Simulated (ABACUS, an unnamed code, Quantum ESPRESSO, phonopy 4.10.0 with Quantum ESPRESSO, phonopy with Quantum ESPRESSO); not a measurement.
# Dysprosium (P6_3/mmc): zone-centre modes from displaced atoms

Is this structure of Dysprosium (P6_3/mmc) stable at the zone centre?

Main program and level: Quantum ESPRESSO 7.5; DFT PBEsol, scalar-relativistic, plane waves, PseudoDojo norm-conserving, 4f in core pseudopotentials (first level).

Report form: the programs' logs are mostly left out.

## (1) The starting structure

Symmetry: P6_3/mmc, No. 194, hexagonal system. Conventional cell: a = 3.590 Å, b = 3.590 Å, c = 5.647 Å, α = 90.00°, β = 90.00°, γ = 120.00°. Nearest to Dy lie 12 Dy at 3.50 to 3.59 Å.

## (2) A first look

A cheap run with smearing and empty bands tells whether the crystal has a gap, which sets the smearing width and the k meshes later on.

This step: DFT PBEsol, scalar-relativistic, plane waves, norm-conserving pseudopotentials, 4f in core (unnamed code).

input.yaml

```yaml
crystal:
  lattice:
    - [3.5903, 0.0, 0.0]
    - [-1.79515, 3.10929101, 0.0]
    - [0.0, 0.0, 5.6475]
  atoms:
    - { symbol: Dy, position: [0.33333333, 0.66666667, 0.25] }
    - { symbol: Dy, position: [0.66666667, 0.33333333, 0.75] }
kpoints:
  mp_grid: { grid: [6, 6, 4] }
hamiltonian:
  xc: pbesol
  pseudopotentials:
    kind: nc
    paw: { Dy: "pseudopotentials/pbe/nc/lanthanide_3plus/Dy.nc.paw" }
scf:
  occupations: { method: gaussian, width: 0.1 }
output:
  forces: true
  stress: true
  eigenvalues: true
```

Command:

```console
> dft run input.yaml --threads 2 --pin off --max-ram 5120MiB --backend cpu --events-out ev --progress --plain --runs-dir out
```

Run time: 1.1 s. Hardware: 2 threads of Intel Xeon Platinum 8259CL at 2.50GHz (Skylake/Cascade Lake), shared host; peak memory 0.33 GiB.

Worked out from the results:

```yaml
pressure: -2.039 GPa
volume_per_atom: 31.52 Å³
gap_on_the_k_mesh: 0 eV
```

No gap opens on this mesh, so smearing is kept; the start stands at -2.0 GPa.

## (3) The level's own cell, ABACUS PBEsol

A level has its own equilibrium cell, which is sought here. Plane waves with 4f in core potentials: the basis doesn't move with the atoms and converges with the cutoff.

This step: DFT PBEsol, scalar-relativistic, plane waves, PseudoDojo norm-conserving, 4f in core pseudopotentials (ABACUS 3.10.1).

relax.py

```python
import os
import numpy as np
from ase.io import read, write
import re
import subprocess
from ase.calculators.calculator import Calculator, all_changes
from ase.data import atomic_masses, atomic_numbers
from ase.units import Bohr, GPa
from ase.constraints import FixSymmetry
from ase.optimize import BFGS
from ase.filters import FrechetCellFilter

INPUT = """INPUT_PARAMETERS
calculation scf
basis_type pw
dft_functional pbesol
ecutwfc 48.0
pseudo_dir ../pseudo
smearing_method fd
smearing_sigma 0.00735
scf_thr 1e-10
scf_nmax 200
mixing_type broyden
mixing_beta 0.5
symmetry 1
cal_force 1
cal_stress 1
"""
KPT = "K_POINTS\n0\nGamma\n15 15 8 0 0 0\n"


class Abacus(Calculator):
    implemented_properties = ['energy', 'free_energy', 'forces', 'stress']

    def calculate(self, atoms=None, properties=None, system_changes=all_changes):
        super().calculate(atoms, properties, system_changes)
        a, d = self.atoms, self.directory
        elements = list(dict.fromkeys(a.symbols))
        stru = 'ATOMIC_SPECIES\n' + ''.join(f'{e} {atomic_masses[atomic_numbers[e]]:.4f} {e}.upf\n' for e in elements)
        stru += f'\nLATTICE_CONSTANT\n{1 / Bohr:.10f}\n\nLATTICE_VECTORS\n' + ''.join('%.10f %.10f %.10f\n' % tuple(v) for v in a.cell)
        stru += '\nATOMIC_POSITIONS\nDirect\n'
        for e in elements:
            x = a.get_scaled_positions(wrap=False)[a.symbols == e]
            stru += f'\n{e}\n0.0\n{len(x)}\n' + ''.join('%.10f %.10f %.10f 1 1 1\n' % tuple(v) for v in x)
        os.makedirs(d, exist_ok=True)
        for name, text in (('INPUT', INPUT), ('KPT', KPT), ('STRU', stru)):
            open(f'{d}/{name}', 'w').write(text)
        subprocess.run('abacus > abacus.out', shell=True, cwd=d, check=True)
        log = open(f'{d}/OUT.ABACUS/running_scf.log').read()
        if 'convergence has not been achieved' in log:
            raise RuntimeError('SCF not converged')
        rows = lambda head, n, k: np.array([l.split()[-3:] for l in log.split(head)[-1].split('\n') if len(l.split()) == k and re.search(r'\d\.\d', l)][:n], float)
        self.results['energy'] = self.results['free_energy'] = float(re.findall(r'!FINAL_ETOT_IS\s+(\S+)', log)[-1])
        self.results['forces'] = rows('TOTAL-FORCE (eV/Angstrom)', len(a), 4)
        if 'TOTAL-STRESS' in log:
            self.results['stress'] = -rows('TOTAL-STRESS (KBAR)', 3, 3).flat[[0, 4, 8, 5, 2, 1]] * 0.1 * GPa


def calculator(label):
    return Abacus(directory=label)

atoms = read('POSCAR')
atoms.set_constraint(FixSymmetry(atoms, symprec=1e-3))
atoms.calc = calculator('relax')
opt = BFGS(FrechetCellFilter(atoms), trajectory='relax.traj')
if not opt.run(fmax=0.002, steps=80):
    raise RuntimeError('relaxation not converged')
print('cell', atoms.cell.cellpar().round(4), 'volume per atom', round(atoms.get_volume() / len(atoms), 4))
```

POSCAR

```
Dy
 1.0000000000000000
     3.5903000000000000    0.0000000000000000    0.0000000000000000
    -1.7951500000000000    3.1092910100000002    0.0000000000000000
     0.0000000000000000    0.0000000000000000    5.6475000000000000
 Dy 
   2
Direct
  0.3333333300000000  0.6666666700000001  0.2500000000000000
  0.6666666700000000  0.3333333300000000  0.7500000000000000
```

Command:

```console
> OMP_NUM_THREADS=2 python relax.py
```

The run was cut off at its time limit.

The time allotted to this level ran out, so this level gives no phonons.

## (4) Forces on displaced atoms, Quantum ESPRESSO PBEsol

At the zone centre all cells move alike, so single atoms of the unit cell are moved, by 0.01 Å along the few directions that symmetry leaves unlike. Plane waves with 4f in core potentials: the basis doesn't move with the atoms and converges with the cutoff. No relaxation ended before, so this is the starting cell.

This step: DFT PBEsol, scalar-relativistic, plane waves, PseudoDojo norm-conserving, 4f in core pseudopotentials (Quantum ESPRESSO 7.5).

forces.py

```python
import os
import numpy as np
from ase.io import read, write
from ase.calculators.espresso import Espresso, EspressoProfile
from glob import glob

def calculator(label):
    return Espresso(profile=EspressoProfile(command='mpirun -n 2 pw.x -nk 2', pseudo_dir=os.path.abspath('pseudo')), directory=label,
                    pseudopotentials={'Dy': 'Dy.upf'}, kpts=(15, 15, 8),
                    input_data=dict(ecutwfc=38.0, ecutrho=152.0, occupations='smearing', smearing='fd', degauss=0.00735, conv_thr=1e-10,
                                    mixing_beta=0.7, electron_maxstep=200, tprnfor=True, tstress=False, input_dft='pbesol'))

forces = []
for name in sorted(glob('POSCAR-*')):
    atoms = read(name, format='vasp')
    atoms.calc = calculator(name.replace('POSCAR', 'disp'))
    forces.append(atoms.get_forces())
    print(name, 'energy', round(atoms.get_potential_energy(), 6), 'eV  largest force', round(float(abs(forces[-1]).max()), 5), 'eV/A', flush=True)
np.save('forces.npy', np.array(forces))
```

POSCAR is that of step 3.

displace.py

```python
import phonopy
from phonopy.interface.calculator import read_crystal_structure, write_supercells_with_displacements

cell, info = read_crystal_structure('POSCAR', interface_mode='vasp')
ph = phonopy.Phonopy(cell, supercell_matrix=[1, 1, 1], primitive_matrix='P')
ph.generate_displacements(distance=0.01)
write_supercells_with_displacements('vasp', ph.supercell, ph.supercells_with_displacements)
ph.save('phonopy_disp.yaml')
print(len(ph.supercells_with_displacements), 'displaced supercells of', len(ph.supercell), 'atoms')
```

Command:

```console
> python displace.py
> python forces.py
```

Hardware: 2 MPI ranks.

The largest force component is 0.026 eV/Å.

## (5) Force constants by phonopy, Quantum ESPRESSO PBEsol

Forces over shifts give the constants, symmetry fills in the rest, and the drift of the forces is removed so that the acoustic modes vanish at Γ.

phonons.py

```python
import numpy as np
import phonopy

ph = phonopy.load('phonopy_disp.yaml', produce_fc=False, is_nac=False)
f = np.load('forces.npy')
ph.forces = f - f.mean(axis=1, keepdims=True)
ph.produce_force_constants()
ph.symmetrize_force_constants()
ph.run_qpoints([[0, 0, 0]])
print('THz', np.round(ph.qpoints.frequencies[0], 3))
ph.set_irreps([0, 0, 0], degeneracy_tolerance=0.05)
ph.show_irreps()
```

Command:

```console
> python phonons.py
```

Numbers from this step:

- highest optical zone-centre mode (no LO-TO term): 101.0 cm⁻¹
- lowest optical zone-centre mode: 63.02 cm⁻¹

No LO-TO term; unit eigenvectors of the mass-weighted matrix. Modes at Γ:

```csv
mode,frequency (cm⁻¹)
1,0.0
2,0.0
3,0.0
4,63.0
5,63.0
6,101.0
```

Displacements in mode 5 (63.0 cm⁻¹), the largest set to 1:
```
Dy1  1.00  0.00  0.00
Dy2 -1.00  0.00  0.00
```

Displacements in mode 6 (101.0 cm⁻¹), the largest set to 1:
```
Dy1  0.00  0.00  1.00
Dy2  0.00  0.00 -1.00
```

The lowest optical mode at Γ lies at 63 cm⁻¹.

## (6) What came out

```
highest optical zone-centre mode (no LO-TO term) (first level) : 101.0 cm⁻¹
```

What this shows: With Quantum ESPRESSO PBEsol the optical modes of Dysprosium at the zone centre run from 63 to 101 cm⁻¹, so it is stable at Γ. No phonons were obtained from ABACUS PBEsol. These are harmonic frequencies in the cell as listed, which was not relaxed: anharmonic shifts and linewidths are left out, and soft modes can hang on that cell. Spin-orbit coupling is left out, which can matter for the heavy elements here. In a metal the frequencies hang on the k mesh and the smearing, most of all near Kohn anomalies. The 4f electrons are frozen in the core as for a trivalent ion, in files made for PBE, so their moments and any magnetic order are left out.

[Host names and launcher messages were left out of these logs when they were recorded.]

[Logs are printed without paths, hosts, clocks, repeated set-up lines and the standing remarks that a program may print on its own settings, such as how far it seeks lower states.]

[Hosts, paths, dates, database ids (printed as entryN), source tags and the programs' standing remarks are cut or masked in the printed files.]
